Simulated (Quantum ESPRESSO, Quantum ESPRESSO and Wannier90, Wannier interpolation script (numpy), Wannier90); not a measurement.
# Pd: Hall response at cheaper and tighter settings

Aim: repeat the whole chain for Pd with tighter settings, and see what each step buys.

Program: Quantum ESPRESSO and Wannier90. Level of theory: PBE, plane waves, spinors with spin–orbit coupling; Wannier interpolation. Results are calculated unless marked as measured.

Report form: the programs' logs are mostly left out.

In doubt: a PseudoDojo file used here is known to give poor structures and forces, which bears on pressures, cells, forces and phonons.

## (1) The starting structure

It takes space group Fm-3m (No. 225, cubic). The conventional cell has a = 3.893 Å, b = 3.893 Å, c = 3.893 Å, α = 90.00°, β = 90.00°, γ = 90.00°. Nearest to Pd lie 12 Pd at 2.75 Å.

The cell is taken from the Crystallography Open Database. 

## (2) Self-consistent run, Quantum ESPRESSO

A spin Hall current needs spin–orbit coupling here, so the states are spinors from the start. The run fixes the density and the energy scale for the windows of the Wannier step.

scf.in

```
&control
  calculation = 'scf', prefix = 'w', outdir = './tmp', pseudo_dir = './pseudo'
/
&system
  ibrav = 0, nat = 1, ntyp = 1
  ecutwfc = 62
  occupations = 'smearing', smearing = 'fd', degauss = 0.003675
  nbnd = 29
  noncolin = .true., lspinorb = .true.
/
&electrons
  conv_thr = 1e-09, mixing_beta = 0.4, mixing_mode = 'plain', electron_maxstep = 100
/
CELL_PARAMETERS angstrom
 0.00000000 1.94650000 1.94650000
 1.94650000 0.00000000 1.94650000
 1.94650000 1.94650000 0.00000000
ATOMIC_SPECIES
 Pd 1.0 Pd.upf
ATOMIC_POSITIONS crystal
 Pd 0.00000000 0.00000000 0.00000000
K_POINTS automatic
 7 7 7 0 0 0
```

On the command line:

```bash
$ OMP_NUM_THREADS=1 mpirun -n 4 pw.x -nk 4 -in scf.in > scf.out
```

It took 5.3 s on 4 MPI ranks of Arm Neoverse V1, shared host; 21 s of CPU time.

Read from the output:

- Fermi energy: 19.91 eV

The run, held to time reversal, converged; its Fermi energy lies at 19.91 eV on this program's zero.

## (3) Non-self-consistent run

This interface needs every point of a uniform mesh, without symmetry, and many empty states for the outer window.

nscf.in

```
&control
  calculation = 'nscf', prefix = 'w', outdir = './tmp', pseudo_dir = './pseudo', verbosity = 'low'
/
&system
  ibrav = 0, nat = 1, ntyp = 1
  ecutwfc = 62
  occupations = 'smearing', smearing = 'fd', degauss = 0.003675
  nbnd = 46
  noncolin = .true., lspinorb = .true.
  nosym = .true., noinv = .true.
/
&electrons
  conv_thr = 1e-09, mixing_beta = 0.4, mixing_mode = 'plain', electron_maxstep = 100, diago_full_acc = .true.
/
CELL_PARAMETERS angstrom
 0.00000000 1.94650000 1.94650000
 1.94650000 0.00000000 1.94650000
 1.94650000 1.94650000 0.00000000
ATOMIC_SPECIES
 Pd 1.0 Pd.upf
ATOMIC_POSITIONS crystal
 Pd 0.00000000 0.00000000 0.00000000
K_POINTS crystal
125
 0.0000000000 0.0000000000 0.0000000000 0.00800000
 0.0000000000 0.0000000000 0.2000000000 0.00800000
 0.0000000000 0.0000000000 0.4000000000 0.00800000
 ... (the rest of the uniform mesh)
```

On the command line:

```bash
$ OMP_NUM_THREADS=1 mpirun -n 4 pw.x -nk 4 -in nscf.in > nscf.out
```

Run time: 31 s. Hardware: 4 MPI ranks.

## (4) Overlaps, projections and spin matrices

Overlaps between neighbouring points give spreads and the position operator; the spin matrices serve the spin current.

pw2wan.in

```
&inputpp
  outdir = './tmp', prefix = 'w', seedname = 'w'
  write_mmn = .true., write_amn = .true., write_spn = .true., spn_formatted = .true.
/
```

On the command line:

```bash
$ OMP_NUM_THREADS=1 mpirun -n 4 pw2wannier90.x -in pw2wan.in > pw2wannier90.out
```

Run time: 11 s. Hardware: 4 MPI ranks; 44 s of CPU time.

## (5) Wannier90

The subspace is chosen for smoothness across the zone with the frozen states kept; with no localisation steps the functions are the projections of the trial orbitals on that subspace.

w.win

```
num_wann = 18
num_bands = 38
exclude_bands = 1-8
dis_win_max = 59.97
dis_froz_max = 21.91
dis_num_iter = 100
dis_conv_tol = 1e-7
dis_mix_ratio = 0.8
num_iter = 0
conv_tol = 1e-6
conv_window = 4
num_print_cycles = 50
guiding_centres = true
spinors = true
spn_formatted = true
write_u_matrices = true
begin projections
f=0.000000,0.000000,0.000000:s;p;d
end projections
begin unit_cell_cart
ang
 0.00000000 1.94650000 1.94650000
 1.94650000 0.00000000 1.94650000
 1.94650000 1.94650000 0.00000000
end unit_cell_cart
begin atoms_frac
Pd 0.00000000 0.00000000 0.00000000
end atoms_frac
mp_grid = 5 5 5
begin kpoints
 0.0000000000 0.0000000000 0.0000000000
 0.0000000000 0.0000000000 0.2000000000
 0.0000000000 0.0000000000 0.4000000000
 ... (the rest of the uniform mesh)
end kpoints
```

On the command line:

```bash
$ OMP_NUM_THREADS=1 mpirun -n 4 wannier90.x w > wannier90.out
```

Numbers from this step:

```yaml
gauge_invariant_spread: 13.14 Å²
diagonal_spread: 3.47e-4 Å²
off_diagonal_spread: 9.849 Å²
total_spread: 22.99 Å²
```

Interpolated by postw90 (geninterp) along a path through the zone, the model misses the run's bands near the Fermi energy by 31 meV r.m.s. (300 meV at most).

## (6) Sums over the zone

Now the model is summed over the zone. Several meshes show the convergence; the finer ones use the symmetry of the state to skip equivalent points.

A script takes Wannier90's subspace and gauge as they are, with no iterations of its own, and reads the exact spin matrices. Pairs of states closer than 0.02 eV are damped in the spin and orbital sums (the key broadening serves the optics alone). Meshes are rounded to multiples of the Wannier mesh, and the results are averaged over the point group, which imposes its zeros and equalities. The key l_leaves_out drops the listed p shells from the orbital operator. 

berry.in

```
seed = w
model = wannier90
reduce_mesh = true
fermi_energy = 19.91130
temperature = 300
threads = 4
electrons = 10
meshes = 45 45 45  95 95 95  140 140 140
outer_window = 12.48 59.97
frozen_window = 12.48 21.91
l_leaves_out = 2  # p shells of the metals
broadening = 0.1
```

On the command line:

```bash
$ python berry.py berry.in
```

Elapsed: 30 s, on 4 threads; peak memory 0.19 GiB.

Counting electrons on the dense mesh moves the Fermi energy by -31 meV from the typed one; the mesh and smearing of the self-consistent run and the miss of the model all enter. All sums of the script use the moved value.

The model follows the run's bands within 1.5 eV of the Fermi energy to 31 meV r.m.s. and 300 meV at worst, inside the 50 and 400 meV that were set as limits.

On the meshes from coarse to fine the spin Hall component z:xy at 300 K reads 1240, 1232 and 1231 (hbar/e) S/cm. The last step changes it by under 1 %, so at the Fermi energy the sum has settled for this model.

T = 300 K, mesh [140, 140, 140]. Table of spin Hall conductivity, z:xy = x:yz = y:zx by shift of the Fermi energy, zero at the neutral filling:

```
shift of the Fermi energy (eV)  spin Hall conductivity, z:xy = x:yz = y:zx ((hbar/e) S/cm)
                         -1.50                                                        -137
                         -1.35                                                        -172
                         -1.20                                                        -138
                         -1.05                                                         151
                         -0.95                                                         304
                         -0.80                                                         541
                         -0.65                                                         814
                         -0.50                                                        1252
                         -0.35                                                        1710
                         -0.20                                                        1779
                         -0.05                                                        1400
                          0.00                                                        1231
                          0.05                                                        1069
                          0.20                                                         724
                          0.35                                                         447
                          0.50                                                         324
                          0.65                                                         275
                          0.80                                                         239
                          0.95                                                         212
                          1.05                                                         196
                          1.20                                                         176
                          1.35                                                         159
                          1.50                                                         144
```

## (7) The state with spin–orbit coupling, Quantum ESPRESSO

The chain is run anew with the cutoff, the self-consistent mesh, the Wannier mesh and the top of the frozen window raised together, so their effects aren't told apart.

Changes to scf.in since step 2:

```diff
@@ -5,3 +5,3 @@
   ibrav = 0, nat = 1, ntyp = 1
-  ecutwfc = 62
+  ecutwfc = 70
   occupations = 'smearing', smearing = 'fd', degauss = 0.003675
@@ -22,2 +22,2 @@
 K_POINTS automatic
- 7 7 7 0 0 0
+ 9 9 9 0 0 0
```

On the command line:

```bash
$ OMP_NUM_THREADS=1 mpirun -n 4 pw.x -nk 4 -in scf.in > scf.out
```

Wall time 8.6 s (4 MPI ranks).

Read from the output:

```yaml
fermi_energy: 19.80 eV
```

The run, held to time reversal, converged; its Fermi energy lies at 19.80 eV on this program's zero.

Against the run before, the free energy moves by -111 meV an atom.

## (8) Wannier90

Wannier90 is run for this member, with no localisation steps.

Changes to w.win since step 5:

```diff
@@ -3,4 +3,4 @@
 exclude_bands = 1-8
-dis_win_max = 59.97
-dis_froz_max = 21.91
+dis_win_max = 59.94
+dis_froz_max = 22.8
 dis_num_iter = 100
@@ -28,7 +28,7 @@
 end atoms_frac
-mp_grid = 5 5 5
+mp_grid = 6 6 6
 begin kpoints
  0.0000000000 0.0000000000 0.0000000000
- 0.0000000000 0.0000000000 0.2000000000
- 0.0000000000 0.0000000000 0.4000000000
+ 0.0000000000 0.0000000000 0.1666666667
+ 0.0000000000 0.0000000000 0.3333333333
  ... (the rest of the uniform mesh)
```

On the command line:

```bash
$ OMP_NUM_THREADS=1 mpirun -n 4 wannier90.x w > wannier90.out
```

This step gave:

```
gauge-invariant spread : 13.86 Å²
diagonal spread        : 7.20e-4 Å²
off-diagonal spread    : 10.66 Å²
total spread           : 24.52 Å²
```

Interpolated by postw90 (geninterp) along a path through the zone, the model misses the run's bands near the Fermi energy by 15 meV r.m.s. (87 meV at most).

## (9) Sums over the zone

The same sums are made on Wannier90's model.

berry.in

```
seed = w
model = wannier90
reduce_mesh = true
fermi_energy = 19.79534
temperature = 300
threads = 4
electrons = 10
meshes = 42 42 42  96 96 96  138 138 138
outer_window = 12.47 59.94
frozen_window = 12.47 22.8
l_leaves_out = 2  # p shells of the metals
broadening = 0.1
```

On the command line:

```bash
$ python berry.py berry.in
```

The job ended after 32 s (4 threads; peak memory 0.26 GiB).

The model follows the run's bands within 1.5 eV of the Fermi energy to 15 meV r.m.s. and 87 meV at worst, inside the 50 and 400 meV that were set as limits.

On the meshes from coarse to fine the spin Hall component z:xy at 300 K reads 1149, 1144 and 1147 (hbar/e) S/cm. The last step changes it by under 1 %, so at the Fermi energy the sum has settled for this model.

## (10) The state with spin–orbit coupling, Quantum ESPRESSO

Changes to scf.in since step 7:

```diff
@@ -5,3 +5,3 @@
   ibrav = 0, nat = 1, ntyp = 1
-  ecutwfc = 70
+  ecutwfc = 82
   occupations = 'smearing', smearing = 'fd', degauss = 0.003675
@@ -22,2 +22,2 @@
 K_POINTS automatic
- 9 9 9 0 0 0
+ 12 12 12 0 0 0
```

On the command line:

```bash
$ OMP_NUM_THREADS=1 mpirun -n 4 pw.x -nk 4 -in scf.in > scf.out
```

Elapsed: 20 s, on 4 MPI ranks.

This step gave:

```
Fermi energy : 19.81 eV
```

The run, held to time reversal, converged; its Fermi energy lies at 19.81 eV on this program's zero.

Against the run before, the free energy moves by -18 meV an atom.

## (11) Wannier90

Changes to w.win since step 8:

```diff
@@ -4,3 +4,3 @@
 dis_win_max = 59.94
-dis_froz_max = 22.8
+dis_froz_max = 23.81
 dis_num_iter = 100
@@ -28,7 +28,7 @@
 end atoms_frac
-mp_grid = 6 6 6
+mp_grid = 7 7 7
 begin kpoints
  0.0000000000 0.0000000000 0.0000000000
- 0.0000000000 0.0000000000 0.1666666667
- 0.0000000000 0.0000000000 0.3333333333
+ 0.0000000000 0.0000000000 0.1428571429
+ 0.0000000000 0.0000000000 0.2857142857
  ... (the rest of the uniform mesh)
```

On the command line:

```bash
$ OMP_NUM_THREADS=1 mpirun -n 4 wannier90.x w > wannier90.out
```

This step gave:

```
gauge-invariant spread : 14.03 Å²
diagonal spread        : 5.29e-4 Å²
off-diagonal spread    : 10.74 Å²
total spread           : 24.77 Å²
```

Interpolated by postw90 (geninterp) along a path through the zone, the model misses the run's bands near the Fermi energy by 11 meV r.m.s. (109 meV at most).

## (12) Berry-phase sums

berry.in

```
seed = w
model = wannier90
reduce_mesh = true
fermi_energy = 19.81040
temperature = 300
threads = 4
electrons = 10
meshes = 42 42 42  91 91 91  140 140 140
outer_window = 12.47 59.94
frozen_window = 12.47 23.81
l_leaves_out = 2  # p shells of the metals
broadening = 0.1
```

On the command line:

```bash
$ python berry.py berry.in
```

Run time: 33 s. Hardware: 4 threads; peak memory 0.39 GiB; 2 min of CPU time.

The model follows the run's bands within 1.5 eV of the Fermi energy to 11 meV r.m.s. and 109 meV at worst, inside the 50 and 400 meV that were set as limits.

On the meshes from coarse to fine the spin Hall component z:xy at 300 K reads 1105, 1106 and 1110 (hbar/e) S/cm. The last step changes it by under 1 %, so at the Fermi energy the sum has settled for this model.

## (13) The runs together

```
                                   run  spin Hall conductivity ((hbar/e) S/cm)  miss along the path near the Fermi energy, r.m.s. (eV)
    843.6 eV, SCF 7×7×7, Wannier 5×5×5                                    1231                                                  0.0306
    952.4 eV, SCF 9×9×9, Wannier 6×6×6                                    1147                                                  0.0148
1115.7 eV, SCF 12×12×12, Wannier 7×7×7                                    1110                                                  0.0114
```

The runs together, line z:xy. Table of spin Hall conductivity, z:xy by shift of the Fermi energy, zero at the neutral filling; values in (hbar/e) S/cm:

```
shift of the Fermi energy (eV)  843.6 eV, SCF 7×7×7, Wannier 5×5×5  952.4 eV, SCF 9×9×9, Wannier 6×6×6  1115.7 eV, SCF 12×12×12, Wannier 7×7×7
                         -1.50                                -137                                -106                                    -104
                         -1.40                                -131                               -90.5                                   -95.9
                         -1.35                                -172                                -126                                    -137
                         -1.25                                -230                                -185                                    -202
                         -1.20                                -138                                -103                                    -124
                         -1.10                                71.3                                95.4                                    51.8
                         -1.00                                 227                                 214                                     178
                         -0.95                                 304                                 269                                     247
                         -0.85                                 461                                 411                                     406
                         -0.75                                 622                                 596                                     601
                         -0.70                                 708                                 708                                     717
                         -0.60                                 942                                 980                                     995
                         -0.55                                1088                                1138                                    1156
                         -0.45                                1422                                1468                                    1484
                         -0.35                                1710                                1699                                    1693
                         -0.30                                1794                                1734                                    1711
                         -0.20                                1779                                1662                                    1620
                         -0.10                                1555                                1470                                    1412
                         -0.05                                1400                                1314                                    1266
                          0.00                                1231                                1147                                    1110
                          0.05                                1069                                1002                                     975
                          0.10                                 941                                 886                                     867
                          0.20                                 724                                 678                                     667
                          0.30                                 529                                 489                                     484
                          0.35                                 447                                 413                                     410
                          0.45                                 348                                 327                                     325
                          0.55                                 306                                 290                                     288
                          0.60                                 289                                 275                                     274
                          0.70                                 262                                 249                                     249
                          0.75                                 250                                 238                                     238
                          0.85                                 229                                 218                                     218
                          0.95                                 212                                 202                                     202
                          1.00                                 204                                 194                                     194
                          1.10                                 189                                 180                                     181
                          1.20                                 176                                 168                                     169
                          1.25                                 170                                 162                                     163
                          1.35                                 159                                 152                                     152
                          1.40                                 153                                 147                                     147
                          1.50                                 144                                 138                                     138
```

## (14) Summary of results

```json
{
 "spin Hall conductivity z:xy, 843.6 eV, SCF 7×7×7, Wannier 5×5×5": "1231 (hbar/e) S/cm",
 "spin Hall conductivity z:xy, 952.4 eV, SCF 9×9×9, Wannier 6×6×6": "1147 (hbar/e) S/cm",
 "spin Hall conductivity z:xy, 1115.7 eV, SCF 12×12×12, Wannier 7×7×7": "1110 (hbar/e) S/cm"
}
```

What this shows: From the first to the last of the runs compared the spin Hall conductivity goes from 1231 to 1110 (hbar/e) S/cm; the last two runs agree within 4 %. The non-self-consistent and interface steps are shown for the first run alone. Only the intrinsic part is computed; wherever there are carriers, scattering adds side-jump and skew parts of either sign.

[Logs and program files are shortened in this print: banners, set-up blocks, solver, clock and traceback lines can be left out without a mark of their own.]

[Logs are printed without paths, hosts, clocks, repeated set-up lines and the standing remarks that a program may print on its own settings, such as how far it seeks lower states.]

[Hosts, paths, dates, database ids (printed as entryN), source tags and the programs' standing remarks are cut or masked in the printed files.]

[Where a cell is said to come from a database of computed structures, the database is the Materials Project.]

[Lattice constants of own cells that a recipe calls measured were typed without a cited source.]

[This study's Quantum ESPRESSO runs used version 7.5.]
